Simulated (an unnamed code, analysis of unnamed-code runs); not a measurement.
# The complex V_N-V_Al in AlN (F-43m) at charge −2

One charge state (−2) of a complex in AlN (F-43m), run in a cell of 54 host atoms with 1 N and 1 Al taken out.

Method: plane-wave PAW DFT, PBE; relaxation and single points of a defect supercell at fixed charge in a uniform background, in the unnamed code.

### Step 1. The structure

The cell holds 52 atoms: 26 Al and 26 N. Cell: a = 9.339 Å, b = 9.339 Å, c = 9.339 Å, α = 60.0°, β = 60.0°, γ = 60.0°. It derives from AlN (space group F-43m). Nearest the centre at fractional (0.375, 0.375, 0.542): Al27 at 2.40 Å, Al31 at 2.40 Å, Al43 at 2.40 Å, N24 at 2.40 Å, N12 at 2.40 Å, N28 at 2.40 Å, N22 at 3.26 Å, N10 at 3.26 Å. The cell carries charge −2.

As a file:

```xyz
52
Lattice="0.0000 6.6037 6.6037 6.6037 0.0000 6.6037 6.6037 6.6037 0.0000" Properties=species:S:1:pos:R:3 pbc="T T T"
Al    0.0000    0.0000    0.0000
N     1.1006    1.1006    1.1006
Al    2.2012    2.2012    0.0000
N     3.3019    3.3019    1.1006
Al    4.4025    4.4025    0.0000
N     5.5031    5.5031    1.1006
Al    2.2012    0.0000    2.2012
N     3.3019    1.1006    3.3019
Al    4.4025    2.2012    2.2012
N     5.5031    3.3019    3.3019
Al    6.6037    4.4025    2.2012
N     7.7044    5.5031    3.3019
Al    4.4025    0.0000    4.4025
N     5.5031    1.1006    5.5031
Al    6.6037    2.2012    4.4025
N     7.7044    3.3019    5.5031
Al    8.8050    4.4025    4.4025
N     9.9056    5.5031    5.5031
Al    0.0000    2.2012    2.2012
N     1.1006    3.3019    3.3019
Al    2.2012    4.4025    2.2012
N     3.3019    5.5031    3.3019
Al    4.4025    6.6037    2.2012
N     5.5031    7.7044    3.3019
Al    2.2012    2.2012    4.4025
N     3.3019    3.3019    5.5031
Al    4.4025    4.4025    4.4025
N     7.7044    7.7044    5.5031
Al    4.4025    2.2012    6.6037
N     5.5031    3.3019    7.7044
Al    6.6037    4.4025    6.6037
N     7.7044    5.5031    7.7044
Al    8.8050    6.6037    6.6037
N     9.9056    7.7044    7.7044
Al    0.0000    4.4025    4.4025
N     1.1006    5.5031    5.5031
Al    2.2012    6.6037    4.4025
N     3.3019    7.7044    5.5031
Al    4.4025    8.8050    4.4025
N     5.5031    9.9056    5.5031
Al    2.2012    4.4025    6.6037
N     3.3019    5.5031    7.7044
Al    4.4025    6.6037    6.6037
N     5.5031    7.7044    7.7044
Al    6.6037    8.8050    6.6037
N     7.7044    9.9056    7.7044
Al    4.4025    4.4025    8.8050
N     5.5031    5.5031    9.9056
Al    6.6037    6.6037    8.8050
N     7.7044    7.7044    9.9056
Al    8.8050    8.8050    8.8050
N     9.9056    9.9056    9.9056
```

Known beforehand: the electronic dielectric constant, 4.64, and the static one, 8.51, computed on the host (DFPT, PBEsol, on the r2SCAN cell), and a cell off the functional's own equilibrium shifts the ionic part.

The cell's shortest repeat is 9.3 Å.

### Step 2. Geometry, PBE

Each atom starts 0.05 Å or so off its site in a random direction: a symmetric start keeps its symmetry, and would miss off-centre moves and Jahn–Teller distortions. Forces are taken at the zone centre alone. The cell holds 2 electrons more than the neutral one, with a uniform background that keeps it neutral on the whole.

File qm2.relax_smeared/input.yaml:

```yaml
crystal:
  lattice:
    - [0.0, 6.60374937, 6.60374937]
    - [6.60374937, 0.0, 6.60374937]
    - [6.60374937, 6.60374937, 0.0]
  atoms:
    - { symbol: Al, position: [0.0, 0.0, 0.0] }
    - { symbol: "N", position: [0.08333333, 0.08333333, 0.08333333] }
    - { symbol: Al, position: [0.0, 0.0, 0.33333333] }
    - { symbol: "N", position: [0.08333333, 0.08333333, 0.41666667] }
    - { symbol: Al, position: [0.0, 0.0, 0.66666667] }
    - { symbol: "N", position: [0.08333333, 0.08333333, 0.75] }
    - { symbol: Al, position: [0.0, 0.33333333, 0.0] }
    - { symbol: "N", position: [0.08333333, 0.41666667, 0.08333333] }
    - { symbol: Al, position: [0.0, 0.33333333, 0.33333333] }
    - { symbol: "N", position: [0.08333333, 0.41666667, 0.41666667] }
    - { symbol: Al, position: [0.0, 0.33333333, 0.66666667] }
    - { symbol: "N", position: [0.08333333, 0.41666667, 0.75] }
    - { symbol: Al, position: [0.0, 0.66666667, 0.0] }
    - { symbol: "N", position: [0.08333333, 0.75, 0.08333333] }
    - { symbol: Al, position: [0.0, 0.66666667, 0.33333333] }
    - { symbol: "N", position: [0.08333333, 0.75, 0.41666667] }
    - { symbol: Al, position: [0.0, 0.66666667, 0.66666667] }
    - { symbol: "N", position: [0.08333333, 0.75, 0.75] }
    - { symbol: Al, position: [0.33333333, 0.0, 0.0] }
    - { symbol: "N", position: [0.41666667, 0.08333333, 0.08333333] }
    - { symbol: Al, position: [0.33333333, 0.0, 0.33333333] }
    - { symbol: "N", position: [0.41666667, 0.08333333, 0.41666667] }
    - { symbol: Al, position: [0.33333333, 0.0, 0.66666667] }
    - { symbol: "N", position: [0.41666667, 0.08333333, 0.75] }
    - { symbol: Al, position: [0.33333333, 0.33333333, 0.0] }
    - { symbol: "N", position: [0.41666667, 0.41666667, 0.08333333] }
    - { symbol: Al, position: [0.33333333, 0.33333333, 0.33333333] }
    - { symbol: "N", position: [0.41666667, 0.41666667, 0.75] }
    - { symbol: Al, position: [0.33333333, 0.66666667, 0.0] }
    - { symbol: "N", position: [0.41666667, 0.75, 0.08333333] }
    - { symbol: Al, position: [0.33333333, 0.66666667, 0.33333333] }
    - { symbol: "N", position: [0.41666667, 0.75, 0.41666667] }
    - { symbol: Al, position: [0.33333333, 0.66666667, 0.66666667] }
    - { symbol: "N", position: [0.41666667, 0.75, 0.75] }
    - { symbol: Al, position: [0.66666667, 0.0, 0.0] }
    - { symbol: "N", position: [0.75, 0.08333333, 0.08333333] }
    - { symbol: Al, position: [0.66666667, 0.0, 0.33333333] }
    - { symbol: "N", position: [0.75, 0.08333333, 0.41666667] }
    - { symbol: Al, position: [0.66666667, 0.0, 0.66666667] }
    - { symbol: "N", position: [0.75, 0.08333333, 0.75] }
    - { symbol: Al, position: [0.66666667, 0.33333333, 0.0] }
    - { symbol: "N", position: [0.75, 0.41666667, 0.08333333] }
    - { symbol: Al, position: [0.66666667, 0.33333333, 0.33333333] }
    - { symbol: "N", position: [0.75, 0.41666667, 0.41666667] }
    - { symbol: Al, position: [0.66666667, 0.33333333, 0.66666667] }
    - { symbol: "N", position: [0.75, 0.41666667, 0.75] }
    - { symbol: Al, position: [0.66666667, 0.66666667, 0.0] }
    - { symbol: "N", position: [0.75, 0.75, 0.08333333] }
    - { symbol: Al, position: [0.66666667, 0.66666667, 0.33333333] }
    - { symbol: "N", position: [0.75, 0.75, 0.41666667] }
    - { symbol: Al, position: [0.66666667, 0.66666667, 0.66666667] }
    - { symbol: "N", position: [0.75, 0.75, 0.75] }
  host:
    repeats: [3, 3, 3]
    atoms:
      - { symbol: Al, position: [0.0, 0.0, 0.0] }
      - { symbol: "N", position: [0.25, 0.25, 0.25] }
total_charge: -2
basis:
  ecutwfc: 420
  xc_grid: 2
hamiltonian:
  xc: pbe
  pseudopotentials: { kind: paw, paw: { folder: soft_1 } }
kpoints:
  mp_grid: { grid: [1, 1, 1] }
scf:
  occupations: { method: fermi_dirac, width: 0.01 }
  max_iter: 60
output:
  forces: true
  charged_corrections:
    epsilon: 4.64
    static_epsilon: 8.51
    defect_position: [0.375, 0.375, 0.541667]
relax:
  f_tol: 0.01
  max_steps: 80
  random_displacement: { amplitude: 0.05, seed: 3561 }
checkpoint:
  write: "../qm2.relax_smeared.run"
  compress: false
  write_wavefunctions: true
  write_every: 100000
```

Started as:

```console
> dft run input.yaml --threads 4 --pin off --max-ram 7536MiB --backend cpu --events-out ev --progress --plain --runs-dir out
```

Numbers of over 12 decimals in the logs are rounded to 6 here.

Log:

```text
[... repeated set-up lines and file paths are left out, and long positions are rounded to six places ...]
Engine: dft, aarch64-unknown-linux-gnu
Pseudopotentials: kind: paw
Pseudopotential: Al, paw, valence charge 3, recommended cutoff 420 eV (normal), soft_1/Al.paw
Pseudopotential: N, paw, valence charge 5, recommended cutoff 420 eV (normal), soft_1/N.paw
Functional definition: PBE
  parameter kappa = 0.804
  parameter beta = 0.066725
  exchange = pbe_x(kappa = kappa, mu = beta*pi^2/3)
  correlation = pbe_c(beta = beta)
Crystal: 52 atoms, lattice volume = 575.972 Å³
Basis set: ecut = 420 eV, 11191 PW (Γ), exchange–correlation on 128×128×128 points (8 copies of the dense FFT grid, shifted against one another)
Bands: 157, of which v1, the nominal top of the filled ones, is band 105 counted from 1 (104 counted from 0)
Symmetry: 1 space group operations
k-points: 1
Non-local potential: Al, projectors of the file, l = 0: 2, l = 1: 2, l = 2: 1
Non-local potential: N, projectors of the file, l = 0: 2, l = 1: 2, l = 2: 1
PAW form: soft (Blöchl's): semilocal exchange-correlation on the pseudo side does not see the compensation charge
PAW one-centre angular grid: Al, 110 points (default); XC on 64 Gauss nodes
PAW one-centre angular grid: N, 110 points (default); XC on 64 Gauss nodes
Initial density: superposition of atomic densities (chi_scale 0.1, normalization cell, long waves kept (reshape's long-wave potential 0.13 eV rms))
Initial wavefunctions: pseudopotential atomic-orbital guess
Functional: x = pbe(κ = 0.804, μ = 0.219515), c = pbe(β = 0.066725)
SCF iter   1: F=—  HF=-24032.928902 eV  |F-HF|=—  |Δ(HF+E_count)|=         —  Δρ=1.24e-1  dr2=1.13e2  ethr=3.10e-3  ⟨swp⟩=6.0  Hψ=695  notcnv=0  defer=24
preconditioner: auto → Resta (q_TF=auto, 2.306 Å⁻¹)  ε∞=3.7  [insulator: Δε(μ)=2.945 eV  Ē_g=13.612 eV  σ=0.010 eV  W_gap=1.00  n_scr=112 (ndim 8)  ℏωp=22.4 eV  f_vac=0.000  D(μ)=0.00/eV (n_scr^D=0)  ε∞_Penn≈3.7]
SCF iter   2: F=—  HF=-24001.725109 eV  |F-HF|=—  |Δ(HF+E_count)|=    3.12e1  Δρ=4.51e-2  dr2=6.89e0  ethr=3.10e-3  ⟨swp⟩=3.0  Hψ=314  notcnv=0  defer=43
SCF iter   3: F=—  HF=-24000.603374 eV  |F-HF|=—  |Δ(HF+E_count)|=    1.12e0  Δρ=2.35e-2  dr2=1.91e0  ethr=3.10e-3  ⟨swp⟩=1.0  Hψ=181  notcnv=0  defer=43
SCF iter   4: F=—  HF=-24000.447659 eV  |F-HF|=—  |Δ(HF+E_count)|=   1.56e-1  Δρ=1.86e-3  dr2=1.88e-2  ethr=9.07e-4  ⟨swp⟩=2.0  Hψ=123  notcnv=0  defer=43
SCF iter   5: F=—  HF=-24000.457014 eV  |F-HF|=—  |Δ(HF+E_count)|=   9.36e-3  Δρ=6.21e-4  dr2=1.77e-3  ethr=8.96e-6  ⟨swp⟩=2.0  Hψ=227  notcnv=0  defer=43
SCF iter   6: F=—  HF=-24000.458557 eV  |F-HF|=—  |Δ(HF+E_count)|=   1.54e-3  Δρ=9.84e-5  dr2=6.08e-5  ethr=8.44e-7  ⟨swp⟩=2.0  Hψ=246  notcnv=0  defer=43
SCF iter   7: F=—  HF=-24000.458565 eV  |F-HF|=—  |Δ(HF+E_count)|=   8.25e-6  Δρ=2.82e-5  dr2=4.69e-6  ethr=2.90e-8  ⟨swp⟩=2.0  Hψ=198  notcnv=0  defer=43
SCF iter   8: F=-24000.458565 eV  HF=-24000.458565 eV  |F-HF|=1.36e-7  |Δ(HF+E_count)|=   1.15e-7  Δρ=7.70e-6  dr2=3.42e-7  ethr=1.19e-9  ⟨swp⟩=4.0  Hψ=451  notcnv=0
SCF 1 converged in 8 iterations: F = -24000.458565 eV  dr2 = 3.42e-7
  greatest PAW one-centre occupation: 0.793 electrons in one spin orbital (limit 2), on the N atom at site 27 (counted from 0), in its partial waves of l = 0
relax step   1: F+E_penalty+E_count = -24000.45856495 eV  Δ(F+E_penalty+E_count) = +0.000e0 eV  max|allowed force component| = 2.506e0 eV/Å  Δτ_max = 0.0000 Å  (8 SCF iters, dr2 threshold 2.50e-6 eV, accepted)
[... the SCF cycles and remarks between the steps are left out from here to the last step ...]
relax step   2: F+E_penalty+E_count = -24002.25601072 eV  Δ(F+E_penalty+E_count) = -1.797e0 eV  max|allowed force component| = 1.202e0 eV/Å  Δτ_max = 0.1500 Å  (6 SCF iters, dr2 threshold 1.00e-4 eV, accepted)
relax step   3: F+E_penalty+E_count = -24002.87875435 eV  Δ(F+E_penalty+E_count) = -6.227e-1 eV  max|allowed force component| = 2.560e-1 eV/Å  Δτ_max = 0.1288 Å  (6 SCF iters, dr2 threshold 9.03e-5 eV, accepted)
relax step   4: F+E_penalty+E_count = -24002.89313538 eV  Δ(F+E_penalty+E_count) = -1.438e-2 eV  max|allowed force component| = 5.157e-2 eV/Å  Δτ_max = 0.0328 Å  (5 SCF iters, dr2 threshold 4.10e-6 eV, accepted)
relax step   5: F+E_penalty+E_count = -24002.89383614 eV  Δ(F+E_penalty+E_count) = -7.008e-4 eV  max|allowed force component| = 4.205e-3 eV/Å  Δτ_max = 0.0062 Å  (5 SCF iters, dr2 threshold 1.66e-7 eV, accepted)
iter 1 solved again at ethr=8.15e-11 eV; its pass at ethr=3.10e-3 eV (dr2=1.71e-7 eV) is discarded
SCF iter   1: F=—  HF=-24002.893478 eV  |F-HF|=—  |Δ(HF+E_count)|=         —  Δρ=6.09e-6  dr2=1.84e-7  ethr=8.15e-11  ⟨swp⟩=2.0  Hψ=513  notcnv=0  defer=43
SCF iter   2: F=—  HF=-24002.893836 eV  |F-HF|=—  |Δ(HF+E_count)|=   3.58e-4  Δρ=2.52e-6  dr2=4.05e-8  ethr=4.76e-11  ⟨swp⟩=2.0  Hψ=485  notcnv=0
SCF iter   3: F=-24002.893836 eV  HF=-24002.893836 eV  |F-HF|=2.00e-9  |Δ(HF+E_count)|=   1.06e-9  Δρ=1.53e-6  dr2=1.54e-8  ethr=1.93e-11  ⟨swp⟩=2.0  Hψ=351  notcnv=0
SCF 6 converged in 3 iterations: F = -24002.893836 eV  dr2 = 1.54e-8
relax step   6: F+E_penalty+E_count = -24002.89383620 eV  Δ(F+E_penalty+E_count) = -5.303e-8 eV  max|allowed force component| = 4.192e-3 eV/Å  Δτ_max = 0.0000 Å  (3 SCF iters, accepted)
NSCF: frozen V_eff on 1 k-points
the band table was solved once a step of the walk had ended and its energy, with any forces and stress, was formed, with the checks that follow a solve (859 applications of the Hamiltonian). They found nothing against the state; [...]
SCF converged after 3 iterations
Free energy (F): -24002.893836 eV
Harris-Foulkes:  -24002.893836 eV  (|F-HF|=2.00e-9)
Internal energy: -24002.893836 eV  (E = F + TS)
E sigma→0 (E₀):  -24002.893836 eV
Fermi energy:    9.222659 eV
--- Per-component energies (eV) ---
  E_band       = 305.418762
  E_kinetic    = 4086.362086
  E_local      = -5976.643802  (includes V_loc(G=0)·N_el)
  E_nonlocal   = 1157.023000
  E_hartree    = 2228.746026
  E_xc         = -2583.513956
  E_vxc        = -2791.998610  (∫ρ·V_xc dr)
  E_paw        = -15544.990782  (= ΣΔE_a)
  E_vpaw       = -626.839252  (= ΣTr[D̂ρ^β])
  E_aug_tail   = 0.022500  (compensation charges beyond the density's cutoff)
  E_ewald      = -7369.898908
  E_smearing   = -0.000000  (= −TS)
  E_closure    = 0.000000  (closes the sum)
  E_deformation_potential = -32.381818  (in the stress; not in F)
  Σ components = -24002.893836   (vs F -24002.893836, Δ=0.00e0)
--- Forces (eV/Å), atoms counted from 1 ---
  atom   1  Al    -0.00118430    -0.00096213     0.00310994
  atom   2  N      0.00158851     0.00170517     0.00116161
  [... 7 atoms left out ...]
  atom  10  N     -0.00147044     0.00047615     0.00050680
  atom  11  Al     0.00073324     0.00134788     0.00207883
  atom  12  N      0.00032834     0.00383851    -0.00069751
  [... 4 atoms left out ...]
  atom  17  Al    -0.00186495     0.00114933    -0.00085044
  [... 4 atoms left out ...]
  atom  22  N      0.00027612    -0.00155985     0.00062984
  [... 1 atom left out ...]
  atom  24  N      0.00419176     0.00080361    -0.00083190
  [... 2 atoms left out ...]
  atom  27  Al     0.00114340     0.00134070    -0.00068375
  atom  28  N      0.00045712     0.00048451    -0.00344022
  [... 2 atoms left out ...]
  atom  31  Al     0.00185121     0.00052810    -0.00042598
  [... 11 atoms left out ...]
  atom  43  Al     0.00063184     0.00147139    -0.00087281
  [... 9 atoms left out ...]
  max |Σ_I F_I| component: 5.76e-5 eV/Å
--- Charged-cell corrections in eV (Makov–Payne, q = -2.000 e, ε = 8.510) ---
  F (periodic)     = -24002.893836  (uncorrected; the corrections below are reported, never added to it)
  E_corr1          = +1.174784  (monopole, q²α_M/2εL)
  F Makov-Payne    = -24001.719052  (F + E_corr1; no measured alignment; for a localised charge, not one spread in a band: unchecked)
  no potential alignment in this run, which stands beside a crystal: run the host's input off dft write-host-input, and read the two finished runs by dft place-levels (neither reads a slab, a wire or a sheet, whose cell leaves a vacuum)
--- Band table (eV) ---
  k-point 0: bands = ["-8.5187", "-7.3307", "-7.2844", "-7.2844", [... 149 left out ...] "16.6531", "16.6569", "16.6569", "17.1486"]
--- Relaxed structure (6 steps of the walk, 6 accepted, 0 SCFs on fresh bases) ---
  F+E_penalty+E_count = -24002.89383620 eV   max|allowed force component| = 4.192e-3 eV/Å
  atoms:
    - { symbol: Al, position: [0.002140, 0.002005, -0.002900] }
    - { symbol: N, position: [0.083637, 0.083501, 0.083707] }
    [... 7 atoms left out ...]
    - { symbol: N, position: [0.085436, 0.417568, 0.415302] }
    - { symbol: Al, position: [0.002430, 0.335665, 0.668928] }
    - { symbol: N, position: [0.059370, 0.425391, 0.757609] }
    [... 4 atoms left out ...]
    - { symbol: Al, position: [0.002433, 0.660737, 0.668921] }
    [... 4 atoms left out ...]
    - { symbol: N, position: [0.417700, 0.085303, 0.415302] }
    [... 1 atom left out ...]
    - { symbol: N, position: [0.425524, 0.059238, 0.757604] }
    [... 2 atoms left out ...]
    - { symbol: Al, position: [0.336504, 0.336372, 0.334043] }
    - { symbol: N, position: [0.425522, 0.425389, 0.757609] }
    [... 2 atoms left out ...]
    - { symbol: Al, position: [0.336521, 0.660811, 0.334041] }
    [... 11 atoms left out ...]
    - { symbol: Al, position: [0.660956, 0.336383, 0.334042] }
    [... 9 atoms left out ...]
```

It took 15 s on 4 threads of Arm Neoverse V1, shared host; peak memory 0.63 GiB.

Step by step:

| step | energy less that of the first step (eV) | largest force component (eV/Å) |
| --- | --- | --- |
| 1 | 0.0000 | 2.5056 |
| 2 | -1.7974 | 1.2018 |
| 3 | -2.4202 | 0.2560 |
| 4 | -2.4346 | 0.0516 |
| 5 | -2.4353 | 0.0042 |
| 6 | -2.4353 | 0.0042 |

The atoms that moved most (Å, from the sites as typed, ahead of the random displacement, the mean shift of all atoms taken out):

| atom | dx | dy | dz | length |
| --- | --- | --- | --- | --- |
| N12 | 0.109 | -0.108 | -0.109 | 0.188 |
| N28 | 0.109 | 0.109 | 0.108 | 0.188 |
| N24 | -0.108 | 0.109 | -0.109 | 0.188 |
| Al11 | 0.031 | 0.031 | 0.023 | 0.050 |
| Al39 | 0.031 | -0.023 | -0.031 | 0.050 |
| Al45 | 0.031 | -0.023 | -0.031 | 0.050 |
| Al23 | 0.031 | 0.031 | 0.023 | 0.050 |
| Al17 | -0.023 | 0.031 | -0.031 | 0.050 |

The largest force component ends at 0.0042 eV/Å, within the tolerance of 0.01 eV/Å. The energy fell by 2.44 eV, counted from the randomly displaced start.

Neighbours of the ideal centre at the end:

| atom | distance (Å) |
| --- | --- |
| Al27 | 2.355 |
| Al31 | 2.361 |
| Al43 | 2.362 |
| N12 | 2.568 |
| N24 | 2.569 |
| N28 | 2.576 |
| Al11 | 3.219 |
| Al23 | 3.219 |
| Al17 | 3.224 |
| Al39 | 3.225 |
| Al33 | 3.229 |
| Al45 | 3.230 |
| N10 | 3.242 |
| N22 | 3.243 |
| N16 | 3.247 |
| N38 | 3.248 |

[end of part 1 of 2]

[Logs are printed without paths, hosts, clocks, repeated set-up lines and the standing remarks that a program may print on its own settings, such as how far it seeks lower states.]

[Hosts, paths, dates, database ids (printed as entryN), source tags and the programs' standing remarks are cut or masked in the printed files.]

[A defect's name tells the site on which it was built; relaxed atoms can leave that site.]

[For some hosts the program warned that the k-mesh of the response run may be too coarse for force constants and the static dielectric constant; such warnings are not shown here.]
